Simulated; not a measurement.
# LiF (Fm-3m): V_Li-H2, q = +2

One charge state (+2) of a complex in LiF (Fm-3m), run in a cell of 54 host atoms with 1 Li taken out and 2 H put in.

Main program and level: unnamed code; plane-wave PAW DFT, PBEsol; relaxation and single points of a defect supercell at fixed charge in a uniform background.

## 1. The structure

The cell holds 55 atoms: 26 Li, 27 F and 2 H. Cell: a = 8.499 Å, b = 8.499 Å, c = 8.499 Å, α = 60.0°, β = 60.0°, γ = 60.0°. It derives from LiF (space group Fm-3m). Nearest the centre at fractional (0.667, 0.667, 0.333): H54 at 1.02 Å, H55 at 1.02 Å, F28 at 2.00 Å, F32 at 2.00 Å, F44 at 2.00 Å, F34 at 2.00 Å, F46 at 2.00 Å, F50 at 2.00 Å. The cell carries charge +2.

Screening for the image-charge correction: ε∞ = 2.09, ε0 = 9.46, from a response run on this crystal (DFPT, PBEsol) at that run's own cell.

The cell's shortest repeat is 8.5 Å.

The total moment is held at 1 μB.

## 2. Relaxation, PBEsol

Random displacements of about 0.05 Å break the site symmetry at the start, so that the relaxation can reach a distorted minimum if there is one. Forces are taken at one point at (¼, ¼, ¼). The cell holds 2 electrons fewer than the neutral one, with a uniform background that keeps it neutral on the whole. The electron count is odd, so at least one spin is unpaired; this run locks the moment at 1 μB.

Contents of qp2_M1.relax/input.yaml:

```yaml
crystal:
  lattice:
    - [0.0, 6.00988155, 6.00988155]
    - [6.00988155, 0.0, 6.00988155]
    - [6.00988155, 6.00988155, 0.0]
  atoms:
    - { symbol: Li, position: [0.0, 0.0, 0.0] }
    - { symbol: F, position: [0.16666667, 0.16666667, 0.16666667] }
    - { symbol: Li, position: [0.0, 0.0, 0.33333333] }
    - { symbol: F, position: [0.16666667, 0.16666667, 0.5] }
    - { symbol: Li, position: [0.0, 0.0, 0.66666667] }
    - { symbol: F, position: [0.16666667, 0.16666667, 0.83333333] }
    - { symbol: Li, position: [0.0, 0.33333333, 0.0] }
    - { symbol: F, position: [0.16666667, 0.5, 0.16666667] }
    - { symbol: Li, position: [0.0, 0.33333333, 0.33333333] }
    - { symbol: F, position: [0.16666667, 0.5, 0.5] }
    - { symbol: Li, position: [0.0, 0.33333333, 0.66666667] }
    - { symbol: F, position: [0.16666667, 0.5, 0.83333333] }
    - { symbol: Li, position: [0.0, 0.66666667, 0.0] }
    - { symbol: F, position: [0.16666667, 0.83333333, 0.16666667] }
    - { symbol: Li, position: [0.0, 0.66666667, 0.33333333] }
    - { symbol: F, position: [0.16666667, 0.83333333, 0.5] }
    - { symbol: Li, position: [0.0, 0.66666667, 0.66666667] }
    - { symbol: F, position: [0.16666667, 0.83333333, 0.83333333] }
    - { symbol: Li, position: [0.33333333, 0.0, 0.0] }
    - { symbol: F, position: [0.5, 0.16666667, 0.16666667] }
    - { symbol: Li, position: [0.33333333, 0.0, 0.33333333] }
    - { symbol: F, position: [0.5, 0.16666667, 0.5] }
    - { symbol: Li, position: [0.33333333, 0.0, 0.66666667] }
    - { symbol: F, position: [0.5, 0.16666667, 0.83333333] }
    - { symbol: Li, position: [0.33333333, 0.33333333, 0.0] }
    - { symbol: F, position: [0.5, 0.5, 0.16666667] }
    - { symbol: Li, position: [0.33333333, 0.33333333, 0.33333333] }
    - { symbol: F, position: [0.5, 0.5, 0.5] }
    - { symbol: Li, position: [0.33333333, 0.33333333, 0.66666667] }
    - { symbol: F, position: [0.5, 0.5, 0.83333333] }
    - { symbol: Li, position: [0.33333333, 0.66666667, 0.0] }
    - { symbol: F, position: [0.5, 0.83333333, 0.16666667] }
    - { symbol: Li, position: [0.33333333, 0.66666667, 0.33333333] }
    - { symbol: F, position: [0.5, 0.83333333, 0.5] }
    - { symbol: Li, position: [0.33333333, 0.66666667, 0.66666667] }
    - { symbol: F, position: [0.5, 0.83333333, 0.83333333] }
    - { symbol: Li, position: [0.66666667, 0.0, 0.0] }
    - { symbol: F, position: [0.83333333, 0.16666667, 0.16666667] }
    - { symbol: Li, position: [0.66666667, 0.0, 0.33333333] }
    - { symbol: F, position: [0.83333333, 0.16666667, 0.5] }
    - { symbol: Li, position: [0.66666667, 0.0, 0.66666667] }
    - { symbol: F, position: [0.83333333, 0.16666667, 0.83333333] }
    - { symbol: Li, position: [0.66666667, 0.33333333, 0.0] }
    - { symbol: F, position: [0.83333333, 0.5, 0.16666667] }
    - { symbol: Li, position: [0.66666667, 0.33333333, 0.33333333] }
    - { symbol: F, position: [0.83333333, 0.5, 0.5] }
    - { symbol: Li, position: [0.66666667, 0.33333333, 0.66666667] }
    - { symbol: F, position: [0.83333333, 0.5, 0.83333333] }
    - { symbol: Li, position: [0.66666667, 0.66666667, 0.0] }
    - { symbol: F, position: [0.83333333, 0.83333333, 0.16666667] }
    - { symbol: F, position: [0.83333333, 0.83333333, 0.5] }
    - { symbol: Li, position: [0.66666667, 0.66666667, 0.66666667] }
    - { symbol: F, position: [0.83333333, 0.83333333, 0.83333333] }
    - { symbol: H, position: [0.581631, 0.581631, 0.418369] }
    - { symbol: H, position: [0.581631, 0.751703, 0.248297] }
  host:
    repeats: [3, 3, 3]
    atoms:
      - { symbol: Li, position: [0.0, 0.0, 0.0] }
      - { symbol: F, position: [0.5, 0.5, 0.5] }
total_charge: 2
basis:
  ecutwfc: 420
  xc_grid: 2
hamiltonian:
  xc: pbesol
  pseudopotentials: { kind: paw, paw: { folder: soft_1 }, xc_functional: pbe }
kpoints:
  mp_grid: { grid: [1, 1, 1], shift: [0.25, 0.25, 0.25] }
magnetization:
  spin_polarized: true
  initial_magnetization: 1
  spin_locking: { lock_magnetization: hard }
scf:
  occupations: { method: fixed }
  max_iter: 100
output:
  forces: true
  charged_corrections:
    epsilon: 2.09
    static_epsilon: 9.46
    defect_position: [0.666667, 0.666667, 0.333333]
relax:
  f_tol: 0.02
  max_steps: 80
  random_displacement: { amplitude: 0.05, seed: 6520 }
checkpoint:
  write: "../qp2_M1.relax.run"
  compress: false
  write_wavefunctions: true
  write_every: 100000
```

Run with:

```
> dft run input.yaml --threads 4 --pin off --max-ram 7536MiB --backend cpu --events-out ev --progress --plain --runs-dir out
```

Numbers of over 12 decimals in the logs are rounded to 6 here.

Log:

```text
[... repeated set-up lines and file paths are left out, and long positions are rounded to six places ...]
Engine: dft, aarch64-unknown-linux-gnu
Pseudopotentials: kind: paw
Pseudopotential: Li, paw, valence charge 3, recommended cutoff 420 eV (normal), soft_1/Li.paw
Pseudopotential: F, paw, valence charge 7, recommended cutoff 420 eV (normal), soft_1/F.paw
Pseudopotential: H, paw, valence charge 1, recommended cutoff 420 eV (normal), soft_1/H.paw
Functional definition: PBEsol
  exchange = pbesol_x
  correlation = pbesol_c
Crystal: 55 atoms, lattice volume = 434.138 Å³
Basis set: ecut = 420 eV, 8441 PW (Γ), exchange–correlation on 120×120×120 points (8 copies of the dense FFT grid, shifted against one another)
Bands: 189, of which v1, the nominal top of the filled ones, is band 134 counted from 1 (133 counted from 0)
Symmetry: 1 space group operations
k-points: 1
Non-local potential: Li, projectors of the file, l = 0: 3, l = 1: 2, l = 2: 1
Non-local potential: F, projectors of the file, l = 0: 2, l = 1: 2, l = 2: 1
Non-local potential: H, projectors of the file, l = 0: 2, l = 1: 1
PAW form: soft (Blöchl's): semilocal exchange-correlation on the pseudo side does not see the compensation charge
PAW frozen core: F, regenerated for the run's functional, and the local potential with it (the file was generated under x = pbe(κ = 0.804, μ = 0.219515), c = pbe(β = 0.066725))
PAW one-centre angular grid: Li, 110 points (default); XC on 64 Gauss nodes
PAW one-centre angular grid: F, 110 points (default); XC on 64 Gauss nodes
PAW one-centre angular grid: H, 110 points (default); XC on 64 Gauss nodes
Initial density: superposition of atomic densities (chi_scale 0.1, normalization cell, long waves kept (reshape's long-wave potential 0.18 eV rms))
Starting moments: Σ|m| = 1 μB on 55 of 55 sites
Initial wavefunctions: pseudopotential atomic-orbital guess
Functional: x = pbesol(κ = 0.804, μ = 0.123457), c = pbesol(β = 0.046)
SCF iter   1: F=—  HF=-27006.266897 eV  |F-HF|=—  |Δ(HF+E_count)|=         —  Δρ=4.52e-2 (↑3.11e-2 ↓4.52e-2)  dr2=2.20e1  dr2_m=9.02e-1  M=1.000 μB ∫|m|=1.042 μB  β_m=0.30  ethr=3.10e-3  ⟨swp⟩=5.0  Hψ=1143  notcnv=0  defer=103
preconditioner: auto → Resta (q_TF=auto, 2.516 Å⁻¹)  ε∞=2.7  [insulator: Δε(μ)=0.111 eV  Ē_g=19.875 eV  n_scr=112 (ndim 8)  ℏωp=26.1 eV  f_vac=0.000  ε∞_Penn≈2.7]
spin=Collinear: Resta preconditioning applied to the charge; magnetization (m = ρ↑ − ρ↓) channel mixes plain (no charge-response kernel on spin).
SCF iter   2: F=—  HF=-27005.316030 eV  |F-HF|=—  |Δ(HF+E_count)|=   9.51e-1  Δρ=3.64e-2 (↑2.36e-2 ↓3.64e-2)  dr2=1.30e1  dr2_m=6.65e-1  M=1.000 μB ∫|m|=1.060 μB  β_m=0.45  ethr=3.10e-3  ⟨swp⟩=2.0  Hψ=504  notcnv=0  defer=107
SCF iter   3: F=—  HF=-27005.358788 eV  |F-HF|=—  |Δ(HF+E_count)|=   4.28e-2  Δρ=3.37e-2 (↑1.63e-2 ↓3.37e-2)  dr2=8.45e0  dr2_m=6.51e-1  M=1.000 μB ∫|m|=1.074 μB  β_m=0.48  ethr=3.10e-3  ⟨swp⟩=2.0  Hψ=587  notcnv=0  defer=105
SCF iter   4: F=—  HF=-27004.619706 eV  |F-HF|=—  |Δ(HF+E_count)|=   7.39e-1  Δρ=2.06e-2 (↑5.25e-3 ↓2.06e-2)  dr2=1.71e0  dr2_m=4.71e-1  M=1.000 μB ∫|m|=1.143 μB  β_m=0.61  ethr=3.10e-3  ⟨swp⟩=2.0  Hψ=586  notcnv=0  defer=107
SCF iter   5: F=—  HF=-27004.834017 eV  |F-HF|=—  |Δ(HF+E_count)|=   2.14e-1  Δρ=2.08e-2 (↑7.51e-3 ↓2.08e-2)  dr2=2.33e0  dr2_m=2.78e-1  M=1.000 μB ∫|m|=1.125 μB  β_m=0.50  ethr=6.39e-4  ⟨swp⟩=3.0  Hψ=533  notcnv=0  defer=107
SCF iter   6: F=—  HF=-27004.514408 eV  |F-HF|=—  |Δ(HF+E_count)|=   3.20e-1  Δρ=1.18e-2 (↑2.43e-3 ↓1.18e-2)  dr2=5.80e-1  dr2_m=1.54e-1  M=1.000 μB ∫|m|=1.118 μB  β_m=0.65  ethr=6.39e-4  ⟨swp⟩=2.0  Hψ=449  notcnv=0  defer=107
SCF iter   7: F=—  HF=-27004.560869 eV  |F-HF|=—  |Δ(HF+E_count)|=   4.65e-2  Δρ=1.42e-2 (↑3.25e-3 ↓1.42e-2)  dr2=1.06e0  dr2_m=1.55e-1  M=1.000 μB ∫|m|=1.114 μB  β_m=0.49  ethr=2.17e-4  ⟨swp⟩=3.0  Hψ=542  notcnv=0  defer=107
SCF iter   8: F=—  HF=-27004.495729 eV  |F-HF|=—  |Δ(HF+E_count)|=   6.51e-2  Δρ=8.98e-3 (↑1.29e-3 ↓8.98e-3)  dr2=3.46e-1  dr2_m=7.68e-2  M=1.000 μB ∫|m|=1.106 μB  β_m=0.41  ethr=2.17e-4  ⟨swp⟩=2.0  Hψ=397  notcnv=0  defer=107
SCF iter   9: F=—  HF=-27004.479867 eV  |F-HF|=—  |Δ(HF+E_count)|=   1.59e-2  Δρ=7.81e-3 (↑9.42e-4 ↓7.81e-3)  dr2=2.55e-1  dr2_m=5.90e-2  M=1.000 μB ∫|m|=1.098 μB  β_m=0.40  ethr=1.29e-4  ⟨swp⟩=1.5  Hψ=281  notcnv=0  defer=107
SCF iter  10: F=—  HF=-27004.470872 eV  |F-HF|=—  |Δ(HF+E_count)|=   8.99e-3  Δρ=4.54e-3 (↑5.98e-4 ↓4.54e-3)  dr2=7.98e-2  dr2_m=1.91e-2  M=1.000 μB ∫|m|=1.095 μB  β_m=0.38  ethr=9.55e-5  ⟨swp⟩=2.0  Hψ=282  notcnv=0  defer=107
SCF iter  11: F=—  HF=-27004.468055 eV  |F-HF|=—  |Δ(HF+E_count)|=   2.82e-3  Δρ=2.81e-3 (↑5.00e-4 ↓2.81e-3)  dr2=3.09e-2  dr2_m=7.56e-3  M=1.000 μB ∫|m|=1.095 μB  β_m=0.32  ethr=2.99e-5  ⟨swp⟩=2.0  Hψ=284  notcnv=0  defer=107
SCF iter  12: F=—  HF=-27004.466087 eV  |F-HF|=—  |Δ(HF+E_count)|=   1.97e-3  Δρ=1.07e-3 (↑3.12e-4 ↓1.07e-3)  dr2=3.64e-3  dr2_m=1.26e-3  M=1.000 μB ∫|m|=1.094 μB  β_m=0.50  ethr=1.16e-5  ⟨swp⟩=1.5  Hψ=281  notcnv=0  defer=107
SCF iter  13: F=—  HF=-27004.466902 eV  |F-HF|=—  |Δ(HF+E_count)|=   8.15e-4  Δρ=1.07e-3 (↑2.99e-4 ↓1.07e-3)  dr2=5.09e-3  dr2_m=8.17e-4  M=1.000 μB ∫|m|=1.094 μB  β_m=0.40  ethr=1.36e-6  ⟨swp⟩=2.0  Hψ=562  notcnv=0  defer=107
SCF iter  14: F=—  HF=-27004.466420 eV  |F-HF|=—  |Δ(HF+E_count)|=   4.82e-4  Δρ=6.28e-4 (↑1.02e-4 ↓6.28e-4)  dr2=1.90e-3  dr2_m=3.62e-4  M=1.000 μB ∫|m|=1.094 μB  β_m=0.43  ethr=1.36e-6  ⟨swp⟩=2.5  Hψ=416  notcnv=0  defer=107
SCF iter  15: F=—  HF=-27004.466343 eV  |F-HF|=—  |Δ(HF+E_count)|=   7.61e-5  Δρ=2.25e-4 (↑5.44e-5 ↓2.25e-4)  dr2=2.20e-4  dr2_m=4.37e-5  M=1.000 μB ∫|m|=1.094 μB  β_m=0.38  ethr=7.13e-7  ⟨swp⟩=1.0  Hψ=280  notcnv=0  defer=107
SCF iter  16: F=—  HF=-27004.466332 eV  |F-HF|=—  |Δ(HF+E_count)|=   1.13e-5  Δρ=8.56e-5 (↑3.11e-5 ↓8.56e-5)  dr2=2.70e-5  dr2_m=7.10e-6  M=1.000 μB ∫|m|=1.094 μB  β_m=0.38  ethr=8.24e-8  ⟨swp⟩=1.0  Hψ=280  notcnv=0  defer=107
SCF iter  17: F=—  HF=-27004.466333 eV  |F-HF|=—  |Δ(HF+E_count)|=   1.31e-6  Δρ=7.40e-5 (↑1.79e-5 ↓7.40e-5)  dr2=2.51e-5  dr2_m=4.92e-6  M=1.000 μB ∫|m|=1.094 μB  β_m=0.32  ethr=1.01e-8  ⟨swp⟩=2.0  Hψ=415  notcnv=0  defer=107
SCF iter  18: F=—  HF=-27004.466333 eV  |F-HF|=—  |Δ(HF+E_count)|=   4.51e-7  Δρ=4.94e-5 (↑1.27e-5 ↓4.94e-5)  dr2=1.08e-5  dr2_m=2.33e-6  M=1.000 μB ∫|m|=1.094 μB  β_m=0.28  ethr=9.41e-9  ⟨swp⟩=1.0  Hψ=280  notcnv=0  defer=107
SCF iter  19: F=—  HF=-27004.466333 eV  |F-HF|=—  |Δ(HF+E_count)|=   1.96e-8  Δρ=1.20e-5 (↑5.71e-6 ↓1.20e-5)  dr2=5.87e-7  dr2_m=1.73e-7  M=1.000 μB ∫|m|=1.094 μB  β_m=0.39  ethr=3.75e-9  ⟨swp⟩=2.5  Hψ=679  notcnv=0
[...]
SCF iter   6: F=—  HF=-27007.120297 eV  |F-HF|=—  |Δ(HF+E_count)|=   1.47e-5  Δρ=1.96e-4 (↑1.69e-4 ↓1.96e-4)  dr2=3.22e-4  dr2_m=6.09e-6  M=1.000 μB ∫|m|=1.091 μB  β_m=0.24  ethr=3.20e-7  ⟨swp⟩=2.0  Hψ=316  notcnv=0  defer=98
SCF iter   7: F=—  HF=-27007.120309 eV  |F-HF|=—  |Δ(HF+E_count)|=   1.26e-5  Δρ=8.49e-5 (↑3.55e-5 ↓8.49e-5)  dr2=5.22e-5  dr2_m=6.05e-6  M=1.000 μB ∫|m|=1.091 μB  β_m=0.25  ethr=1.21e-7  ⟨swp⟩=2.0  Hψ=498  notcnv=0  defer=98
SCF iter   8: F=—  HF=-27007.120888 eV  |F-HF|=—  |Δ(HF+E_count)|=   5.79e-4  Δρ=4.80e-5 (↑3.08e-5 ↓4.80e-5)  dr2=1.11e-5  dr2_m=2.29e-6  M=1.000 μB ∫|m|=1.091 μB  β_m=0.46  ethr=1.95e-8  ⟨swp⟩=2.0  Hψ=373  notcnv=0  defer=98
SCF iter   9: F=—  HF=-27007.120889 eV  |F-HF|=—  |Δ(HF+E_count)|=   1.50e-6  Δρ=3.32e-5 (↑1.16e-5 ↓3.32e-5)  dr2=5.00e-6  dr2_m=8.70e-7  M=1.000 μB ∫|m|=1.091 μB  β_m=0.38  ethr=4.17e-9  ⟨swp⟩=2.0  Hψ=441  notcnv=0  defer=98
SCF iter  10: F=—  HF=-27007.120889 eV  |F-HF|=—  |Δ(HF+E_count)|=   7.33e-8  Δρ=2.66e-5 (↑5.27e-6 ↓2.66e-5)  dr2=3.62e-6  dr2_m=6.36e-7  M=1.000 μB ∫|m|=1.091 μB  β_m=0.34  ethr=1.87e-9  ⟨swp⟩=2.0  Hψ=357  notcnv=0  defer=98
SCF iter  11: F=—  HF=-27007.120889 eV  |F-HF|=—  |Δ(HF+E_count)|=   1.58e-8  Δρ=4.68e-6 (↑2.97e-6 ↓4.68e-6)  dr2=1.14e-7  dr2_m=1.43e-8  M=1.000 μB ∫|m|=1.091 μB  β_m=0.37  ethr=1.35e-9  ⟨swp⟩=1.0  Hψ=280  notcnv=0  defer=98
SCF iter  12: F=—  HF=-27007.120889 eV  |F-HF|=—  |Δ(HF+E_count)|=   3.24e-8  Δρ=5.38e-6 (↑2.02e-6 ↓5.38e-6)  dr2=1.49e-7  dr2_m=2.44e-8  M=1.000 μB ∫|m|=1.091 μB  β_m=0.37  ethr=3.75e-11  ⟨swp⟩=3.0  Hψ=754  notcnv=0
SCF iter  13: F=—  HF=-27007.120889 eV  |F-HF|=—  |Δ(HF+E_count)|=   3.29e-8  Δρ=7.45e-6 (↑1.25e-6 ↓7.45e-6)  dr2=2.71e-7  dr2_m=5.15e-8  M=1.000 μB ∫|m|=1.091 μB  β_m=0.28  ethr=4.27e-11  ⟨swp⟩=1.0  Hψ=280  notcnv=0  defer=98
iter 14 did not close the SCF: its close was put off for a magnetic moment that had not settled (scf_convergence_deferred on its scf_iter line)
SCF iter  14: F=-27007.120889 eV  HF=-27007.120889 eV  |F-HF|=1.08e-8  |Δ(HF+E_count)|=  1.42e-10  Δρ=1.86e-6 (↑5.23e-7 ↓1.86e-6)  dr2=1.77e-8  dr2_m=3.14e-9  M=1.000 μB ∫|m|=1.091 μB  β_m=0.28  ethr=3.75e-11  ⟨swp⟩=2.0  Hψ=708  notcnv=0
iter 15 did not close the SCF: its close was put off for a magnetic moment that had not settled (scf_convergence_deferred on its scf_iter line)
SCF iter  15: F=-27007.120889 eV  HF=-27007.120889 eV  |F-HF|=2.22e-10  |Δ(HF+E_count)|=   1.38e-9  Δρ=6.23e-7 (↑2.69e-7 ↓6.23e-7)  dr2=1.72e-9  dr2_m=4.22e-10  M=1.000 μB ∫|m|=1.091 μB  β_m=0.28  ethr=6.63e-12  ⟨swp⟩=1.0  Hψ=666  notcnv=0
SCF iter  16: F=-27007.120889 eV  HF=-27007.120889 eV  |F-HF|=2.55e-11  |Δ(HF+E_count)|=  4.66e-10  Δρ=3.23e-7 (↑1.80e-7 ↓3.23e-7)  dr2=4.75e-10  dr2_m=9.89e-11  M=1.000 μB ∫|m|=1.091 μB  ethr=1.00e-12  ⟨swp⟩=1.0  Hψ=666  notcnv=0
SCF 7 converged in 16 iterations: F = -27007.120889 eV  dr2 = 4.75e-10
relax step   7: F+E_penalty+E_count = -27007.12088943 eV  Δ(F+E_penalty+E_count) = -1.760e-3 eV  max|allowed force component| = 5.786e-3 eV/Å  Δτ_max = 0.0133 Å  (16 SCF iters, accepted)
NSCF: frozen V_eff on 1 k-points
the band table was solved once a step of the walk had ended and its energy, with any forces and stress, was formed, with the checks that follow a solve (1778 applications of the Hamiltonian). They found nothing against the state; [...]
SCF converged after 16 iterations
Stability checked in part: among states of this total moment the steps that led to this state did not find it unstable. No probe was made; neither looks for a lower state of another moment (fixed_total_moment; see scf.lower_state_search)
Magnetization: 1.0000 μB (134.0000 up, 133.0000 down)
Absolute magnetization: 1.0916 μB (∫|ρ↑−ρ↓|, with the PAW one-centre terms)
Spin contamination: 0.0004 ħ² per cell (⟨S²⟩ above its minimum at these occupations)
Per-site moments (μB) at R_I (Å): [(-0.00026934, 0.803718), (0.040052, 0.803762), (-0.000256582, 0.819337), [... 52 left out ...]
Free energy (F): -27007.120889 eV
Harris-Foulkes:  -27007.120889 eV  (|F-HF|=2.55e-11)
Internal energy: -27007.120889 eV  (E = F + TS)
E sigma→0 (E₀):  -27007.120889 eV
Fermi energy:    0.890359 (↑ 0.852617, ↓ 0.890359) eV
--- Per-component energies (eV) ---
  E_band       = -3119.247128
  E_kinetic    = 5804.223056
  E_local      = -17542.373962  (includes V_loc(G=0)·N_el)
  E_nonlocal   = 1857.986119
  E_hartree    = 6066.471231
  E_xc         = -2306.561529
  E_vxc        = -2979.408202  (∫ρ·V_xc dr)
  E_paw        = -5938.636940  (= ΣΔE_a)
  E_vpaw       = -2392.641315  (= ΣTr[D̂ρ^β])
  E_aug_tail   = 0.024776  (compensation charges beyond the density's cutoff)
  E_ewald      = -14949.399592
  E_core_change = 1.145952  (= ΣΔE_core)
  E_smearing   = -0.000000  (= −TS)
  E_closure    = 0.000000  (closes the sum)
  E_deformation_potential = 31.096096  (in the stress; not in F)
  Σ components = -27007.120889   (vs F -27007.120889, Δ=0.00e0)
--- Forces (eV/Å), atoms counted from 1 ---
  atom   1  Li    -0.00076644    -0.00270189     0.00333037
  atom   2  F      0.00188201     0.00000520    -0.00053836
  [... 25 atoms left out ...]
  atom  28  F     -0.00111335    -0.00122899     0.00033419
  [... 3 atoms left out ...]
  atom  32  F     -0.00099184    -0.00089576    -0.00299375
  [... 1 atom left out ...]
  atom  34  F      0.00305285     0.00367795    -0.00034785
  atom  35  Li    -0.00049819     0.00202088    -0.00105833
  [... 8 atoms left out ...]
  atom  44  F     -0.00329340    -0.00029426    -0.00196232
  [... 1 atom left out ...]
  atom  46  F      0.00038398     0.00067841     0.00141912
  [... 3 atoms left out ...]
  atom  50  F      0.00010150     0.00348268     0.00210937
  [... 1 atom left out ...]
  atom  52  Li    -0.00011172    -0.00086101    -0.00275069
  [... 1 atom left out ...]
  atom  54  H     -0.00111322     0.00047782    -0.00172413
  atom  55  H     -0.00069310    -0.00185405    -0.00017610
  max |Σ_I F_I| component: 6.87e-6 eV/Å
--- Charged-cell corrections in eV (Makov–Payne, q = +2.000 e, ε = 9.460) ---
  F (periodic)     = -27007.120889  (uncorrected; the corrections below are reported, never added to it)
  E_corr1          = +1.161237  (monopole, q²α_M/2εL)
  F Makov-Payne    = -27005.959652  (F + E_corr1; no measured alignment; for a localised charge, not one spread in a band: unchecked)
  no potential alignment in this run, which stands beside a crystal: run the host's input off dft write-host-input, and read the two finished runs by dft place-levels (neither reads a slab, a wire or a sheet, whose cell leaves a vacuum)
--- Band table (eV) ---
  k-point 0 ↑: bands = ["-39.3594", "-39.3506", "-39.3324", "-39.2888", [... 181 left out ...] "18.2882", "18.4420", "18.4538", "18.6434"]
  k-point 0 ↓: bands = ["-39.3603", "-39.3515", "-39.3327", "-39.2890", [... 181 left out ...] "18.2950", "18.4449", "18.4559", "18.6453"]
--- Relaxed structure (7 steps of the walk, 7 accepted, 0 SCFs on fresh bases) ---
  F+E_penalty+E_count = -27007.12088943 eV   max|allowed force component| = 5.786e-3 eV/Å
  atoms:
    - { symbol: Li, position: [-0.001844, 0.006030, -0.005445] }
    - { symbol: F, position: [0.171428, 0.158680, 0.165542] }
    [... 25 atoms left out ...]
    - { symbol: F, position: [0.528666, 0.509760, 0.490642] }
    [... 3 atoms left out ...]
    - { symbol: F, position: [0.528683, 0.825182, 0.175188] }
    [... 1 atom left out ...]
    - { symbol: F, position: [0.480931, 0.849955, 0.515228] }
    - { symbol: Li, position: [0.328057, 0.676771, 0.670426] }
    [... 8 atoms left out ...]
    - { symbol: F, position: [0.846070, 0.485168, 0.150611] }
    [... 1 atom left out ...]
    - { symbol: F, position: [0.798286, 0.509925, 0.490785] }
    [... 3 atoms left out ...]
    - { symbol: F, position: [0.798297, 0.825311, 0.175340] }
    [... 1 atom left out ...]
    - { symbol: Li, position: [0.651820, 0.676664, 0.670757] }
    [... 1 atom left out ...]
    - { symbol: H, position: [0.663423, 0.533587, 0.467022] }
    - { symbol: H, position: [0.663470, 0.801553, 0.199000] }
```

Elapsed: 88 s, on 4 threads of Arm Neoverse V1, shared host; peak memory 1.2 GiB.

(Continued in part 2 of 2.)

[Logs are printed without paths, hosts, clocks, repeated set-up lines and the standing remarks that a program may print on its own settings, such as how far it seeks lower states.]

[Hosts, paths, dates, database ids (printed as entryN), source tags and the programs' standing remarks are cut or masked in the printed files.]

[A defect's name tells the site on which it was built; relaxed atoms can leave that site.]

[For some hosts the program warned that the k-mesh of the response run may be too coarse for force constants and the static dielectric constant; such warnings are not shown here.]
